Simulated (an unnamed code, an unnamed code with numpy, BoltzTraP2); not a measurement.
# Strain and the band edges of CdSe (Cadmoselite), part 2 of 2

What does a small strain do to the gap and valleys of CdSe (Cadmoselite)?

unnamed code; DFT PBEsol, scalar-relativistic, plane waves, PAW.

So far. Step 5 (Strained cell: uniform, -0.5 %): The pressure is 0.87 GPa.

The database entry behind the starting cell differs from later determinations by our own check (inner coordinate of an old entry), so it need not match the best structure at ambient conditions.

## (8) Strained cell: along z, +0.5 %

A stretch along z gives the potentials and stresses for that axis.

The cell differs from the one that the last finished run ended in (a 4.278 → 4.300 Å, c 7.020 → 7.055 Å; other edges change by under 0.2 %).

input.yaml

```yaml
crystal:
  lattice:
    - [4.2999998636, 0.0, 0.0]
    - [-2.1499999318, 3.7239091181, 0.0]
    - [0.0, 0.0, 7.0551]
  atoms:
    - { symbol: Cd, position: [0.3333333333, 0.6666666667, 0.0046827954] }
    - { symbol: Cd, position: [0.6666666667, 0.3333333333, 0.5046827954] }
    - { symbol: Se, position: [0.3333333333, 0.6666666667, 0.3803172046] }
    - { symbol: Se, position: [0.6666666667, 0.3333333333, 0.8803172046] }
kpoints:
  mp_grid: { grid: [9, 9, 4] }
hamiltonian:
  xc: pbesol
scf:
  occupations: { method: gaussian, width: 0.01 }
  n_extra_bands: 8
output:
  forces: true
  stress: true
  eigenvalues: true
  eigenstates: { kpoints: [[0.0, 0.0, 0.0], [0.0, 0.0, 0.0]] }
  write_potential: true
  volumetric_format: npy
relax:
  adjacent_minimum: "off"
  f_tol: 0.002
  max_steps: 30
```

On the command line:

```console
dft run input.yaml --threads 4 --pin off --max-ram 9216MiB --backend cpu --events-out ev --progress --plain --runs-dir out
```

Numbers of over 12 decimals in the logs are rounded to 6 here.

The log of the run:

```text
[...]
Crystal: 4 atoms, lattice volume = 112.972 Å³
Basis set: ecut = 420 eV, 2213 PW (Γ), exchange–correlation on 60×60×96 points (8 copies of the dense FFT grid, shifted against one another)
Bands: 44, of which v1, the nominal top of the filled ones, is band 36 counted from 1 (35 counted from 0)
Symmetry: 12 space group operations
[...]
--- Relaxed structure (3 steps of the walk, 3 accepted, 0 SCFs on fresh bases) ---
  F+E_penalty+E_count = -27218.81555843 eV   max|allowed force component| = 1.766e-3 eV/Å
  atoms:
    - { symbol: Cd, position: [0.333333, 0.666667, 0.00517849] }
    - { symbol: Cd, position: [0.666667, 0.333333, 0.505178] }
    - { symbol: Se, position: [0.333333, 0.666667, 0.379822] }
    - { symbol: Se, position: [0.666667, 0.333333, 0.879822] }
[key lines of the parts left out:]
SCF converged after 3 iterations
Free energy (F): -27218.815558 eV
Fermi energy:    7.557011 eV
P = ⅓ Tr σ = -0.2044 GPa (-2.044 kbar)
```

The job ended after 11 s (4 threads of Arm Neoverse V2, shared host; peak memory 0.49 GiB; 41 s of CPU time).

From the run's Fermi level; bands 1 to 36 are filled. Levels at the listed points:

| k1 | k2 | k3 | band 34 (eV) | band 35 (eV) | band 36 (eV) | band 37 (eV) | band 38 (eV) | band 39 (eV) |
| --- | --- | --- | --- | --- | --- | --- | --- | --- |
| 0 | 0 | 0 | -0.3332 | -0.2607 | -0.2607 | 0.2605 | 1.868 | 5.55 |
| 0 | 0 | 0 | -0.3332 | -0.2607 | -0.2607 | 0.2605 | 1.868 | 5.55 |

## (9) Strained cell: along z, -0.5 %

The opposite sign, so that central differences cancel the even orders.

The cell differs from the one that the last finished run ended in (c 7.055 → 6.985 Å).

input.yaml, as its differences from that of step 8:

```diff
@@ -4,3 +4,3 @@
     - [-2.1499999318, 3.7239091181, 0.0]
-    - [0.0, 0.0, 7.0551]
+    - [0.0, 0.0, 6.9849]
   atoms:
```

The log of the run:

```text
[...]
Crystal: 4 atoms, lattice volume = 111.848 Å³
Basis set: ecut = 420 eV, 2189 PW (Γ), exchange–correlation on 60×60×96 points (8 copies of the dense FFT grid, shifted against one another)
Bands: 44, of which v1, the nominal top of the filled ones, is band 36 counted from 1 (35 counted from 0)
Symmetry: 12 space group operations
[...]
--- Relaxed structure (3 steps of the walk, 3 accepted, 0 SCFs on fresh bases) ---
  F+E_penalty+E_count = -27218.81520744 eV   max|allowed force component| = 9.569e-6 eV/Å
  atoms:
    - { symbol: Cd, position: [0.333333, 0.666667, 0.0041267] }
    - { symbol: Cd, position: [0.666667, 0.333333, 0.504127] }
    - { symbol: Se, position: [0.333333, 0.666667, 0.380873] }
    - { symbol: Se, position: [0.666667, 0.333333, 0.880873] }
[key lines of the parts left out:]
SCF converged after 4 iterations
Free energy (F): -27218.815207 eV
Fermi energy:    7.706970 eV
P = ⅓ Tr σ = 0.3219 GPa (3.219 kbar)
```

Run time: 11 s. Hardware: 4 threads; peak memory 0.49 GiB; 42 s of CPU time.

From the run's Fermi level; bands 1 to 36 are filled. Levels at the listed points:

| k1 | k2 | k3 | band 34 (eV) | band 35 (eV) | band 36 (eV) | band 37 (eV) | band 38 (eV) | band 39 (eV) |
| --- | --- | --- | --- | --- | --- | --- | --- | --- |
| 0 | 0 | 0 | -0.3137 | -0.28 | -0.28 | 0.2799 | 1.801 | 5.503 |
| 0 | 0 | 0 | -0.3137 | -0.28 | -0.28 | 0.2799 | 1.801 | 5.503 |

## (10) Deformation potentials

Levels of different cells share no zero. Differences between bands need none; single edges are taken against the potential at the nuclei and a deep semicore band.

This step: DFT PBEsol, scalar-relativistic, plane waves, PAW (unnamed code with numpy post-processing).

This step gave:

* modulus for uniform scaling (Voigt): 52.2 GPa
* conduction volume potential: -4.108 eV, from the deepest semicore band
* valence volume potential: -2.036 eV, from the deepest semicore band
* longitudinal constants: 73.1, 73.1, 83.2 GPa, along x, y and z of the run's Cartesian frame, ions relaxed
* bulk modulus: 52.1 GPa
* volume deformation potential of the gap: -2.072 eV, dE_gap/dlnV
* pressure coefficient of the gap: 39.7 meV/GPa

Central differences at +-0.005; hydro per unit volume strain; mean over a degenerate set; potential at the nuclei: smooth potential under a Gaussian of 0.2 Å, mean over atoms; neither reference gives absolute potentials; axial rows are left out, since a level close to the edge can cross it under strain. Deformation, by row:

```csv
strain,band,point,kx (Å⁻¹),ky (Å⁻¹),kz (Å⁻¹),"dE/d(strain), from the electrostatic potential at the nuclei (eV)",the same from the deepest semicore band (eV),lowest branch less the mean (eV),highest branch less the mean (eV)
hydro,conduction,Γ,0,0,0,-4.398,-4.108,-,-
hydro,valence,Γ,0,0,0,-2.326,-2.036,0,0
```

One per cent more volume, by uniform scaling, moves the gap of 0.54 eV by -21 meV.

## (11) Results

```yaml
modulus_for_uniform_scaling_voigt: 52.2 GPa
conduction_volume_potential: -4.108 eV, from the deepest semicore band
valence_volume_potential: -2.036 eV, from the deepest semicore band
longitudinal_constants: 73.1, 73.1, 83.2 GPa, along x, y and z of the run's Cartesian frame, ions relaxed
bulk_modulus: 52.1 GPa
volume_deformation_potential_of_the_gap: -2.072 eV, dE_gap/dlnV
pressure_coefficient_of_the_gap: 39.7 meV/GPa
```

The gap changes by -2.07 eV per unit of uniform volume strain, and by 40 meV per GPa of hydrostatic pressure. Uniform shrinking of the cell opens the gap. Differences between bands need no reference. Shifts of a single edge depend on the reference, and neither one used here is absolute. Spin–orbit coupling is left out, which can shift and split bands of the heavier elements.

[Launcher and loader lines and one remark on files are left out of these logs.]

[Logs are printed without paths, hosts, clocks, repeated set-up lines and the standing remarks that a program may print on its own settings, such as how far it seeks lower states.]

[Hosts, paths, dates, database ids (printed as entryN), source tags and the programs' standing remarks are cut or masked in the printed files.]
